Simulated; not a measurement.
## Charge state −1 of H_i (bond centre, by O) in K2MoO4 (C2/m)

Aim: the structure, spin and electronic states of H_i (bond centre, by O) in K2MoO4 (C2/m) with charge −1. The model is a cell of 56 host atoms with 1 H put in.

Calculated with an electronic-structure code; plane-wave PAW DFT, PBEsol; relaxation and single points of a defect supercell at fixed charge in a uniform background.

## 1. Starting point

The cell holds 57 atoms: 16 K, 8 Mo, 32 O and 1 H. Cell: a = 9.638 Å, b = 11.282 Å, c = 13.703 Å, α = 44.1°, β = 91.4°, γ = 81.4°. It derives from K2MoO4 (space group C2/m). Nearest the centre at fractional (0.436, 0.715, 0.445): H57 at 0.00 Å, Mo23 at 0.88 Å, O29 at 0.89 Å, O55 at 2.21 Å, O36 at 2.23 Å, O43 at 2.23 Å, K14 at 3.08 Å, K9 at 3.09 Å. The cell carries charge −1.

Known beforehand: the electronic dielectric constant, (2.71, 2.75, 2.72), and the static one, principal values (5.40, 6.49, 13.84), from a response run on this crystal (DFPT, PBEsol) at that run's own cell.

The cell's shortest repeat is 9.6 Å.

## 2. Relaxing the atoms, PBEsol

Each atom starts 0.05 Å or so off its site in a random direction. Forces are taken at one point at (¼, ¼, ¼). The cell holds 1 electron more than the neutral one, with a uniform background that keeps it neutral on the whole.

A first try with fixed occupations did not converge (60 cycles in all, 54 s). This run has a Fermi–Dirac width of 0.01 eV.

The input, qm1.relax_smeared/input.yaml:

```yaml
crystal:
  lattice:
    - [-3.24276049, 6.0559037, 6.76040207]
    - [9.04886798, 0.0, 6.73828767]
    - [12.29162847, 6.0559037, -0.0221144]
  atoms:
    - { symbol: K, position: [0.13761593, 0.62723073, 0.36238407] }
    - { symbol: K, position: [0.13761593, 0.62723073, 0.86238407] }
    - { symbol: K, position: [0.63761593, 0.12723073, 0.36238407] }
    - { symbol: K, position: [0.63761593, 0.12723073, 0.86238407] }
    - { symbol: K, position: [0.36238407, 0.87276927, 0.13761593] }
    - { symbol: K, position: [0.36238407, 0.87276927, 0.63761593] }
    - { symbol: K, position: [0.86238407, 0.37276927, 0.13761593] }
    - { symbol: K, position: [0.86238407, 0.37276927, 0.63761593] }
    - { symbol: K, position: [0.20372179, 0.04731594, 0.29627821] }
    - { symbol: K, position: [0.20372179, 0.04731594, 0.79627821] }
    - { symbol: K, position: [0.70372179, 0.54731594, 0.29627821] }
    - { symbol: K, position: [0.70372179, 0.54731594, 0.79627821] }
    - { symbol: K, position: [0.29627821, 0.45268406, 0.20372179] }
    - { symbol: K, position: [0.29627821, 0.45268406, 0.70372179] }
    - { symbol: K, position: [0.79627821, 0.95268406, 0.20372179] }
    - { symbol: K, position: [0.79627821, 0.95268406, 0.70372179] }
    - { symbol: Mo, position: [0.47504714, 0.29941831, 0.02495286] }
    - { symbol: Mo, position: [0.47504714, 0.29941831, 0.52495286] }
    - { symbol: Mo, position: [0.97504714, 0.79941831, 0.02495286] }
    - { symbol: Mo, position: [0.97504714, 0.79941831, 0.52495286] }
    - { symbol: Mo, position: [0.02495286, 0.20058169, 0.47504714] }
    - { symbol: Mo, position: [0.02495286, 0.20058169, 0.97504714] }
    - { symbol: Mo, position: [0.52495286, 0.70058169, 0.47504714] }
    - { symbol: Mo, position: [0.52495286, 0.70058169, 0.97504714] }
    - { symbol: O, position: [0.41436176, 0.51096924, 0.34694589] }
    - { symbol: O, position: [0.41436176, 0.51096924, 0.84694589] }
    - { symbol: O, position: [0.91436176, 0.01096924, 0.34694589] }
    - { symbol: O, position: [0.91436176, 0.01096924, 0.84694589] }
    - { symbol: O, position: [0.34694589, 0.72772311, 0.41436176] }
    - { symbol: O, position: [0.34694589, 0.72772311, 0.91436176] }
    - { symbol: O, position: [0.84694589, 0.22772311, 0.41436176] }
    - { symbol: O, position: [0.84694589, 0.22772311, 0.91436176] }
    - { symbol: O, position: [0.08563824, 0.98903076, 0.15305411] }
    - { symbol: O, position: [0.08563824, 0.98903076, 0.65305411] }
    - { symbol: O, position: [0.58563824, 0.48903076, 0.15305411] }
    - { symbol: O, position: [0.58563824, 0.48903076, 0.65305411] }
    - { symbol: O, position: [0.15305411, 0.77227689, 0.08563824] }
    - { symbol: O, position: [0.15305411, 0.77227689, 0.58563824] }
    - { symbol: O, position: [0.65305411, 0.27227689, 0.08563824] }
    - { symbol: O, position: [0.65305411, 0.27227689, 0.58563824] }
    - { symbol: O, position: [0.13656592, 0.22467252, 0.36343408] }
    - { symbol: O, position: [0.13656592, 0.22467252, 0.86343408] }
    - { symbol: O, position: [0.63656592, 0.72467252, 0.36343408] }
    - { symbol: O, position: [0.63656592, 0.72467252, 0.86343408] }
    - { symbol: O, position: [0.36343408, 0.27532748, 0.13656592] }
    - { symbol: O, position: [0.36343408, 0.27532748, 0.63656592] }
    - { symbol: O, position: [0.86343408, 0.77532748, 0.13656592] }
    - { symbol: O, position: [0.86343408, 0.77532748, 0.63656592] }
    - { symbol: O, position: [0.47534799, 0.14239928, 0.02465201] }
    - { symbol: O, position: [0.47534799, 0.14239928, 0.52465201] }
    - { symbol: O, position: [0.97534799, 0.64239928, 0.02465201] }
    - { symbol: O, position: [0.97534799, 0.64239928, 0.52465201] }
    - { symbol: O, position: [0.02465201, 0.35760072, 0.47534799] }
    - { symbol: O, position: [0.02465201, 0.35760072, 0.97534799] }
    - { symbol: O, position: [0.52465201, 0.85760072, 0.47534799] }
    - { symbol: O, position: [0.52465201, 0.85760072, 0.97534799] }
    - { symbol: H, position: [0.436133, 0.714567, 0.4445] }
  host:
    repeats: [1, 1, 1]
    atoms:
      - { symbol: K, position: [0.13761593, 0.62723073, 0.36238407] }
      - { symbol: K, position: [0.13761593, 0.62723073, 0.86238407] }
      # ... 54 more atoms of the perfect host
total_charge: -1
basis:
  ecutwfc: 420
  xc_grid: 2
hamiltonian:
  xc: pbesol
kpoints:
  mp_grid: { grid: [1, 1, 1], shift: [0.25, 0.25, 0.25] }
scf:
  occupations: { method: fermi_dirac, width: 0.01 }
  max_iter: 60
output:
  forces: true
  charged_corrections:
    epsilon: [2.71, 2.75, 2.72]
    static_epsilon: [[6.43, 0.0, -0.24], [0.0, 13.84, 0.0], [-0.24, 0.0, 5.46]]
    defect_position: [0.436133, 0.714567, 0.4445]
relax:
  f_tol: 0.02
  max_steps: 80
  random_displacement: { amplitude: 0.05, seed: 5690 }
checkpoint:
  write: "../qm1.relax_smeared.run"
  compress: false
  write_wavefunctions: true
  write_every: 100000
```

On the command line:

```console
$ dft run input.yaml --threads 4 --pin off --max-ram 7536MiB --backend cpu --events-out ev --progress --plain --runs-dir out
```

Numbers of over 12 decimals in the logs are rounded to 6 here.

The program printed:

```text
[... repeated set-up lines and file paths are left out, and long positions are rounded to six places ...]
Engine: dft, aarch64-unknown-linux-gnu
Pseudopotentials: kind: paw
Pseudopotential: K, paw, valence charge 9, recommended cutoff 420 eV (normal), K.paw
Pseudopotential: Mo, paw, valence charge 14, recommended cutoff 420 eV (normal), Mo.paw
Pseudopotential: O, paw, valence charge 6, recommended cutoff 420 eV (normal), O.paw
Pseudopotential: H, paw, valence charge 1, recommended cutoff 420 eV (normal), H.paw
Functional definition: PBEsol
  exchange = pbesol_x
  correlation = pbesol_c
Crystal: 57 atoms, lattice volume = 1005.578 Å³
Basis set: ecut = 420 eV, 19613 PW (Γ), exchange–correlation on 144×160×192 points (8 copies of the dense FFT grid, shifted against one another)
Bands: 282, of which v1, the nominal top of the filled ones, is band 225 counted from 1 (224 counted from 0)
Symmetry: 1 space group operations
k-points: 1
Non-local potential: K, projectors of the file, l = 0: 3, l = 1: 2, l = 2: 2
Non-local potential: Mo, projectors of the file, l = 0: 3, l = 1: 2, l = 2: 2, l = 3: 1
Non-local potential: O, projectors of the file, l = 0: 2, l = 1: 2, l = 2: 1
Non-local potential: H, projectors of the file, l = 0: 2, l = 1: 1
PAW form: soft (Blöchl's): semilocal exchange-correlation on the pseudo side does not see the compensation charge
PAW frozen core: K, regenerated for the run's functional, and the local potential with it (the file was generated under x = pbe(κ = 0.804, μ = 0.219515), c = pbe(β = 0.066725))
PAW frozen core: Mo, regenerated for the run's functional, and the local potential with it (the file was generated under x = pbe(κ = 0.804, μ = 0.219515), c = pbe(β = 0.066725))
PAW frozen core: O, regenerated for the run's functional, and the local potential with it (the file was generated under x = pbe(κ = 0.804, μ = 0.219515), c = pbe(β = 0.066725))
PAW one-centre angular grid: K, 110 points (default); XC on 64 Gauss nodes
PAW one-centre angular grid: Mo, 590 points (default); XC on 64 Gauss nodes
PAW one-centre angular grid: O, 110 points (default); XC on 64 Gauss nodes
PAW one-centre angular grid: H, 110 points (default); XC on 64 Gauss nodes
Initial density: superposition of atomic densities (neutral atoms scaled as one to the charged cell's electrons: chi_scale 0, normalization atom), corrected by the library's trained network
Initial wavefunctions: pseudopotential atomic-orbital guess
Functional: x = pbesol(κ = 0.804, μ = 0.123457), c = pbesol(β = 0.046)
SCF iter   1: F=—  HF=-81408.432274 eV  |F-HF|=—  |Δ(HF+E_count)|=         —  Δρ=3.19e-2  dr2=1.34e1  ethr=1.77e-3  ⟨swp⟩=6.0  Hψ=1213  notcnv=0  defer=7
preconditioner: auto → Resta (q_TF=auto, 2.386 Å⁻¹)  ε∞=4.0  [insulator: Δε(μ)=0.173 eV  Ē_g=12.823 eV  σ=0.010 eV  W_gap=1.00  n_scr=232 (ndim 8)  ℏωp=22.0 eV  f_vac=0.115  D(μ)=0.07/eV (n_scr^D=0)  ε∞_Penn≈4.0]
SCF iter   2: F=—  HF=-81408.790900 eV  |F-HF|=—  |Δ(HF+E_count)|=   3.59e-1  Δρ=3.17e-2  dr2=2.42e1  ethr=1.77e-3  ⟨swp⟩=2.0  Hψ=557  notcnv=0  defer=43
SCF iter   3: F=—  HF=-81406.863734 eV  |F-HF|=—  |Δ(HF+E_count)|=    1.93e0  Δρ=1.90e-2  dr2=4.96e0  ethr=1.77e-3  ⟨swp⟩=4.0  Hψ=556  notcnv=0  defer=45
SCF iter   4: F=—  HF=-81406.417715 eV  |F-HF|=—  |Δ(HF+E_count)|=   4.46e-1  Δρ=1.21e-2  dr2=3.76e0  ethr=1.10e-3  ⟨swp⟩=3.0  Hψ=535  notcnv=0  defer=40
SCF iter   5: F=—  HF=-81406.315092 eV  |F-HF|=—  |Δ(HF+E_count)|=   1.03e-1  Δρ=6.81e-3  dr2=4.73e-1  ethr=8.35e-4  ⟨swp⟩=1.0  Hψ=242  notcnv=0  defer=40
SCF iter   6: F=—  HF=-81406.350380 eV  |F-HF|=—  |Δ(HF+E_count)|=   3.53e-2  Δρ=9.07e-3  dr2=5.47e-1  ethr=1.05e-4  ⟨swp⟩=2.0  Hψ=484  notcnv=0  defer=40
SCF iter   7: F=—  HF=-81406.322254 eV  |F-HF|=—  |Δ(HF+E_count)|=   2.81e-2  Δρ=7.23e-3  dr2=1.24e0  ethr=1.05e-4  ⟨swp⟩=1.0  Hψ=325  notcnv=0  defer=40
SCF iter   8: F=—  HF=-81406.302615 eV  |F-HF|=—  |Δ(HF+E_count)|=   1.96e-2  Δρ=4.95e-3  dr2=2.58e-1  ethr=1.05e-4  ⟨swp⟩=1.0  Hψ=242  notcnv=0  defer=40
SCF iter   9: F=—  HF=-81406.293601 eV  |F-HF|=—  |Δ(HF+E_count)|=   9.01e-3  Δρ=2.63e-3  dr2=2.05e-1  ethr=5.74e-5  ⟨swp⟩=1.0  Hψ=242  notcnv=0  defer=40
SCF iter  10: F=—  HF=-81406.290802 eV  |F-HF|=—  |Δ(HF+E_count)|=   2.80e-3  Δρ=6.82e-4  dr2=5.59e-3  ethr=4.56e-5  ⟨swp⟩=1.0  Hψ=242  notcnv=0  defer=40
SCF iter  11: F=—  HF=-81406.290881 eV  |F-HF|=—  |Δ(HF+E_count)|=   7.91e-5  Δρ=5.75e-4  dr2=4.52e-3  ethr=1.24e-6  ⟨swp⟩=1.0  Hψ=242  notcnv=0  defer=40
SCF iter  12: F=—  HF=-81406.291019 eV  |F-HF|=—  |Δ(HF+E_count)|=   1.37e-4  Δρ=8.88e-4  dr2=3.74e-3  ethr=1.00e-6  ⟨swp⟩=1.0  Hψ=242  notcnv=0  defer=40
SCF iter  13: F=—  HF=-81406.290751 eV  |F-HF|=—  |Δ(HF+E_count)|=   2.67e-4  Δρ=2.81e-4  dr2=1.03e-3  ethr=8.32e-7  ⟨swp⟩=1.0  Hψ=242  notcnv=0  defer=40
SCF iter  14: F=—  HF=-81406.290714 eV  |F-HF|=—  |Δ(HF+E_count)|=   3.75e-5  Δρ=2.17e-4  dr2=5.63e-4  ethr=2.30e-7  ⟨swp⟩=1.0  Hψ=242  notcnv=0  defer=40
SCF iter  15: F=—  HF=-81406.290677 eV  |F-HF|=—  |Δ(HF+E_count)|=   3.68e-5  Δρ=9.86e-5  dr2=1.40e-4  ethr=1.25e-7  ⟨swp⟩=2.0  Hψ=303  notcnv=0  defer=40
SCF iter  16: F=—  HF=-81406.290668 eV  |F-HF|=—  |Δ(HF+E_count)|=   9.57e-6  Δρ=5.68e-5  dr2=4.57e-5  ethr=3.10e-8  ⟨swp⟩=2.0  Hψ=304  notcnv=0  defer=40
SCF iter  17: F=—  HF=-81406.290665 eV  |F-HF|=—  |Δ(HF+E_count)|=   2.41e-6  Δρ=4.33e-5  dr2=2.45e-5  ethr=1.02e-8  ⟨swp⟩=2.0  Hψ=303  notcnv=0  defer=40
SCF iter  18: F=—  HF=-81406.290665 eV  |F-HF|=—  |Δ(HF+E_count)|=   4.08e-7  Δρ=7.13e-5  dr2=3.91e-5  ethr=5.44e-9  ⟨swp⟩=2.0  Hψ=459  notcnv=0  defer=40
SCF iter  19: F=-81406.290658 eV  HF=-81406.290662 eV  |F-HF|=4.61e-6  |Δ(HF+E_count)|=   2.24e-6  Δρ=2.57e-5  dr2=5.64e-6  ethr=2.22e-9  ⟨swp⟩=2.0  Hψ=947  notcnv=0
SCF 1 converged in 19 iterations: F = -81406.290658 eV  dr2 = 5.64e-6
  greatest PAW one-centre occupation: 1.005 electrons in one spin orbital (limit 2), on the Mo atom at site 22 (counted from 0), in its partial waves of l = 1
relax step   1: F+E_penalty+E_count = -81406.29065788 eV  Δ(F+E_penalty+E_count) = +0.000e0 eV  max|allowed force component| = 6.377e1 eV/Å  Δτ_max = 0.0000 Å  (19 SCF iters, dr2 threshold 1.00e-5 eV, accepted)
[... the SCF cycles and remarks between the steps are left out from here to the last step ...]
relax step   2: F+E_penalty+E_count = -81420.79420162 eV  Δ(F+E_penalty+E_count) = -1.450e1 eV  max|allowed force component| = 1.470e1 eV/Å  Δτ_max = 0.1984 Å  (19 SCF iters, dr2 threshold 1.00e-4 eV, accepted)
[...]
relax step  14: F+E_penalty+E_count = -81427.28132320 eV  Δ(F+E_penalty+E_count) = -7.855e-3 eV  max|allowed force component| = 1.684e-1 eV/Å  Δτ_max = 0.1082 Å  (8 SCF iters, dr2 threshold 1.95e-6 eV, accepted)
relax step  15: F+E_penalty+E_count = -81427.28670612 eV  Δ(F+E_penalty+E_count) = -5.383e-3 eV  max|allowed force component| = 2.586e-1 eV/Å  Δτ_max = 0.1026 Å  (7 SCF iters, dr2 threshold 9.49e-6 eV, accepted)
relax step  16: F+E_penalty+E_count = -81427.29045806 eV  Δ(F+E_penalty+E_count) = -3.752e-3 eV  max|allowed force component| = 2.716e-1 eV/Å  Δτ_max = 0.0884 Å  (6 SCF iters, dr2 threshold 6.69e-5 eV, accepted)
relax step  17: F+E_penalty+E_count = -81427.28439469 eV  Δ(F+E_penalty+E_count) = +6.063e-3 eV  max|allowed force component| = 9.910e-2 eV/Å  Δτ_max = 0.1404 Å  (6 SCF iters, dr2 threshold 7.38e-5 eV, rejected (line search))
relax step  18: F+E_penalty+E_count = -81427.29693102 eV  Δ(F+E_penalty+E_count) = -6.473e-3 eV  max|allowed force component| = 6.152e-2 eV/Å  Δτ_max = 0.0687 Å  (10 SCF iters, accepted)
relax step  19: F+E_penalty+E_count = -81427.29774898 eV  Δ(F+E_penalty+E_count) = -8.180e-4 eV  max|allowed force component| = 6.870e-2 eV/Å  Δτ_max = 0.0323 Å  (9 SCF iters, accepted)
relax step  20: F+E_penalty+E_count = -81427.29967389 eV  Δ(F+E_penalty+E_count) = -1.925e-3 eV  max|allowed force component| = 2.798e-2 eV/Å  Δτ_max = 0.0120 Å  (8 SCF iters, accepted)
relax step  21: F+E_penalty+E_count = -81427.29980897 eV  Δ(F+E_penalty+E_count) = -1.351e-4 eV  max|allowed force component| = 2.384e-2 eV/Å  Δτ_max = 0.0132 Å  (7 SCF iters, accepted)
relax step  22: F+E_penalty+E_count = -81427.29857759 eV  Δ(F+E_penalty+E_count) = +1.231e-3 eV  max|allowed force component| = 7.595e-2 eV/Å  Δτ_max = 0.0471 Å  (9 SCF iters, rejected (line search))
relax step  23: F+E_penalty+E_count = -81427.30046166 eV  Δ(F+E_penalty+E_count) = -6.527e-4 eV  max|allowed force component| = 2.528e-2 eV/Å  Δτ_max = 0.0207 Å  (8 SCF iters, accepted)
relax step  24: F+E_penalty+E_count = -81427.30069419 eV  Δ(F+E_penalty+E_count) = -2.325e-4 eV  max|allowed force component| = 2.031e-2 eV/Å  Δτ_max = 0.0084 Å  (7 SCF iters, dr2 threshold 4.64e-7 eV, accepted)
SCF iter   1: F=—  HF=-81427.300717 eV  |F-HF|=—  |Δ(HF+E_count)|=         —  Δρ=3.44e-4  dr2=6.32e-4  ethr=1.83e-6  ⟨swp⟩=4.0  Hψ=668  notcnv=0  defer=47
SCF iter   2: F=—  HF=-81427.300641 eV  |F-HF|=—  |Δ(HF+E_count)|=   7.56e-5  Δρ=1.83e-4  dr2=1.67e-4  ethr=1.40e-7  ⟨swp⟩=2.0  Hψ=470  notcnv=0  defer=47
SCF iter   3: F=—  HF=-81427.300633 eV  |F-HF|=—  |Δ(HF+E_count)|=   8.69e-6  Δρ=1.19e-4  dr2=1.51e-4  ethr=3.72e-8  ⟨swp⟩=2.0  Hψ=410  notcnv=0  defer=47
SCF iter   4: F=—  HF=-81427.300622 eV  |F-HF|=—  |Δ(HF+E_count)|=   1.06e-5  Δρ=2.02e-5  dr2=4.19e-6  ethr=3.36e-8  ⟨swp⟩=2.0  Hψ=406  notcnv=0  defer=47
SCF iter   5: F=—  HF=-81427.300815 eV  |F-HF|=—  |Δ(HF+E_count)|=   1.93e-4  Δρ=9.29e-6  dr2=9.39e-7  ethr=9.31e-10  ⟨swp⟩=2.0  Hψ=426  notcnv=0  defer=47
SCF iter   6: F=—  HF=-81427.300815 eV  |F-HF|=—  |Δ(HF+E_count)|=   1.20e-7  Δρ=5.86e-6  dr2=3.79e-7  ethr=2.09e-10  ⟨swp⟩=2.0  Hψ=409  notcnv=0  defer=47
SCF iter   7: F=-81427.300815 eV  HF=-81427.300815 eV  |F-HF|=6.17e-9  |Δ(HF+E_count)|=   5.17e-8  Δρ=2.42e-6  dr2=5.92e-8  ethr=2.22e-11  ⟨swp⟩=3.0  Hψ=897  notcnv=0
SCF 25 converged in 7 iterations: F = -81427.300815 eV  dr2 = 5.92e-8
relax step  25: F+E_penalty+E_count = -81427.30081542 eV  Δ(F+E_penalty+E_count) = -1.212e-4 eV  max|allowed force component| = 9.203e-3 eV/Å  Δτ_max = 0.0066 Å  (7 SCF iters, accepted)
NSCF: frozen V_eff on 1 k-points
the band table was solved once a step of the walk had ended and its energy, with any forces and stress, was formed, with the checks that follow a solve (1086 applications of the Hamiltonian). They found nothing against the state; [...]
SCF converged after 7 iterations
Free energy (F): -81427.300815 eV
Harris-Foulkes:  -81427.300815 eV  (|F-HF|=6.17e-9)
Internal energy: -81427.300815 eV  (E = F + TS)
E sigma→0 (E₀):  -81427.300815 eV
Fermi energy:    7.037899 eV
--- Per-component energies (eV) ---
  E_band       = -4222.392427
  E_kinetic    = 13174.454110
  E_local      = -36169.745533  (includes V_loc(G=0)·N_el)
  E_nonlocal   = 2910.306421
  E_hartree    = 13031.329510
  E_xc         = -5929.735182
  E_vxc        = -7440.175212  (∫ρ·V_xc dr)
  E_paw        = -42202.493041  (= ΣΔE_a)
  E_vpaw       = -2759.966182  (= ΣTr[D̂ρ^β])
  E_aug_tail   = 0.077295  (compensation charges beyond the density's cutoff)
  E_ewald      = -26246.024166
  E_core_change = 4.529770  (= ΣΔE_core)
  E_smearing   = -0.000000  (= −TS)
  E_closure    = -0.000000  (closes the sum)
  E_deformation_potential = -13.101822  (in the stress; not in F)
  Σ components = -81427.300815   (vs F -81427.300815, Δ=0.00e0)
--- Forces (eV/Å), atoms counted from 1 ---
  atom   1  K     -0.00029404    -0.00090072    -0.00094637
  atom   2  K     -0.00053742     0.00111291    -0.00028938
  [... 2 atoms left out ...]
  atom   5  K      0.00032843     0.00131644     0.00109590
  [... 3 atoms left out ...]
  atom   9  K      0.00051422     0.00005703     0.00064396
  [... 4 atoms left out ...]
  atom  14  K     -0.00074992     0.00063909     0.00037325
  [... 8 atoms left out ...]
  atom  23  Mo    -0.00074710    -0.00209429    -0.00285934
  [... 1 atom left out ...]
  atom  25  O     -0.00019571    -0.00088487     0.00044577
  [... 3 atoms left out ...]
  atom  29  O     -0.00227356     0.00920311     0.00424549
  [... 6 atoms left out ...]
  atom  36  O      0.00010225     0.00255866     0.00148119
  [... 6 atoms left out ...]
  atom  43  O     -0.00199874    -0.00294849    -0.00035965
  [... 11 atoms left out ...]
  atom  55  O      0.00242840    -0.00183826    -0.00015100
  [... 1 atom left out ...]
  atom  57  H      0.00274368    -0.00828789    -0.00305042
  max |Σ_I F_I| component: 3.08e-5 eV/Å
--- Charged-cell corrections in eV (Makov–Payne, q = -1.000 e, ε = [[6.430, 0.000, -0.240], [0.000, 13.840, 0.000], [-0.240, 0.000, 5.460]]) ---
  F (periodic)     = -81427.300815  (uncorrected; the corrections below are reported, never added to it)
  E_corr1          = +0.250368  (monopole, q²α_M/2ε̄L, of the cell on which ε is isotropic)
  F Makov-Payne    = -81427.050448  (F + E_corr1; no measured alignment; for a localised charge, not one spread in a band: unchecked)
  no potential alignment in this run, which stands beside a crystal: run the host's input off dft write-host-input, and read the two finished runs by dft place-levels (neither reads a slab, a wire or a sheet, whose cell leaves a vacuum)
--- Band table (eV) ---
  k-point 0: bands = ["-56.7903", "-56.7766", "-56.7545", "-56.6704", [... 274 left out ...] "11.9588", "12.0124", "12.0782", "12.1128"]
--- Relaxed structure (25 steps of the walk, 21 accepted, 0 SCFs on fresh bases) ---
  F+E_penalty+E_count = -81427.30081542 eV   max|allowed force component| = 9.203e-3 eV/Å
  atoms:
    - { symbol: K, position: [0.110299, 0.636749, 0.350796] }
    - { symbol: K, position: [0.136436, 0.627368, 0.860045] }
    [... 2 atoms left out ...]
    - { symbol: K, position: [0.365255, 0.856478, 0.164636] }
    [... 3 atoms left out ...]
    - { symbol: K, position: [0.213917, 0.020969, 0.309497] }
    [... 4 atoms left out ...]
    - { symbol: K, position: [0.282511, 0.481179, 0.676929] }
    [... 8 atoms left out ...]
    - { symbol: Mo, position: [0.600420, 0.725285, 0.475472] }
    [... 1 atom left out ...]
    - { symbol: O, position: [0.410129, 0.494804, 0.348930] }
    [... 3 atoms left out ...]
    - { symbol: O, position: [0.285452, 0.720229, 0.406029] }
    [... 6 atoms left out ...]
    - { symbol: O, position: [0.635783, 0.508208, 0.648073] }
    [... 6 atoms left out ...]
    - { symbol: O, position: [0.626707, 0.756049, 0.331549] }
    [... 11 atoms left out ...]
    - { symbol: O, position: [0.498415, 0.893422, 0.449590] }
    [... 1 atom left out ...]
    - { symbol: H, position: [0.388219, 0.686835, 0.442954] }
```

The job ended after 6.3 min (4 threads of Arm Neoverse V1, shared host; peak memory 1.9 GiB; 24 min of CPU time).

(Continued in part 2 of 2.)

[Logs are printed without paths, hosts, clocks, repeated set-up lines and the standing remarks that a program may print on its own settings, such as how far it seeks lower states.]

[Hosts, paths, dates, database ids (printed as entryN), source tags and the programs' standing remarks are cut or masked in the printed files.]

[A defect's name tells the site on which it was built; relaxed atoms can leave that site.]

[For some hosts the program warned that the k-mesh of the response run may be too coarse for force constants and the static dielectric constant; such warnings are not shown here.]
